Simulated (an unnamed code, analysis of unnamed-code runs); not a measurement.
Computed results, one entry a study.

LaScO3 (Pnma), nudged elastic band: V_O hop (3.0 Å) (q = +2). The cell holds 39 atoms: 8 La, 8 Sc and 23 O. Its edges and angles: a = 9.939 Å, b = 8.156 Å, c = 10.018 Å, α = 65.4°, β = 48.2°, γ = 66.4°. It derives from LaScO3 (space group Pnma). Nearest the centre at fractional (0.648, 0.398, 0.352): O34 at 1.37 Å, Sc10 at 1.60 Å, O18 at 2.45 Å, La2 at 2.49 Å, O24 at 2.62 Å, La7 at 2.69 Å, O28 at 2.70 Å, O20 at 2.99 Å. The cell carries charge +2. The calculation used plane-wave PAW DFT, PBE; relaxation of all atoms of a defect supercell at fixed charge in a uniform background (and 1 further level or step) in the unnamed code, with cutoff 420 eV, 1×1×1 k-mesh, hop length ideal 3.02955 Å in one of its runs. The barrier forward is 0.48 eV and the barrier backward is 0.48 eV. The end less start is 0.00 eV and the hop length is 2.72 Å. The band iterations, as the log counts them are 10. It took 3 runs, 2.5 min in all on 4 threads of Arm Neoverse V1, shared host (the runs of this entry). The top of the band lies 0.48 eV above the start and 0.48 eV above the end. With an assumed prefactor of 1e13 per second it gives one hop a second along this one path at about 190 K; whether such hops link up through the crystal wasn't checked. The cell carries charge +2 in a uniform background. One k-point samples the zone, so gaps and level spacings can miss the band edges. Limits: sampling at the zone centre alone can move energies of charged and open-shell states by tenths of an eV or more in cells of this size; periodic copies of the defect are only 8.2 Å apart; spin–orbit coupling, which can matter with heavy atoms, is left out.

LaScO3 (Pnma), nudged elastic band: V_O hop (3.0 Å) (q = 0). The cell holds 39 atoms: 8 La, 8 Sc and 23 O. Its edges and angles: a = 9.939 Å, b = 8.156 Å, c = 10.018 Å, α = 65.4°, β = 48.2°, γ = 66.4°. It derives from LaScO3 (space group Pnma). Nearest the centre at fractional (0.648, 0.398, 0.352): Sc10 at 1.48 Å, O34 at 1.51 Å, La2 at 2.40 Å, O18 at 2.52 Å, O24 at 2.64 Å, La7 at 2.65 Å, O28 at 2.81 Å, Sc12 at 2.99 Å. The calculation used plane-wave PAW DFT, PBE; relaxation of all atoms of a defect supercell (and 1 further level or step) in the unnamed code, with cutoff 420 eV, 1×1×1 k-mesh, hop length ideal 3.02955 Å in one of its runs. The barrier forward is 1.51 eV and the barrier backward is 1.51 eV. The end less start is 0.00 eV and the hop length is 3.03 Å. The band iterations, as the log counts them are 9. It took 5 runs, 7.4 min in all on 4 threads of Arm Neoverse V1, shared host (the runs of this entry). The top of the band lies 1.51 eV above the start and 1.51 eV above the end. With an assumed prefactor of 1e13 per second it gives one hop a second along this one path at about 590 K; whether such hops link up through the crystal wasn't checked. One k-point samples the zone, so gaps and level spacings can miss the band edges. Keep in mind: sampling at the zone centre alone can move energies of charged and open-shell states by tenths of an eV or more in cells of this size; periodic copies of the defect are only 8.2 Å apart; spin–orbit coupling, which can matter with heavy atoms, is left out.

[Hosts, paths, dates, database ids (printed as entryN), source tags and the programs' standing remarks are cut or masked in the printed files.]
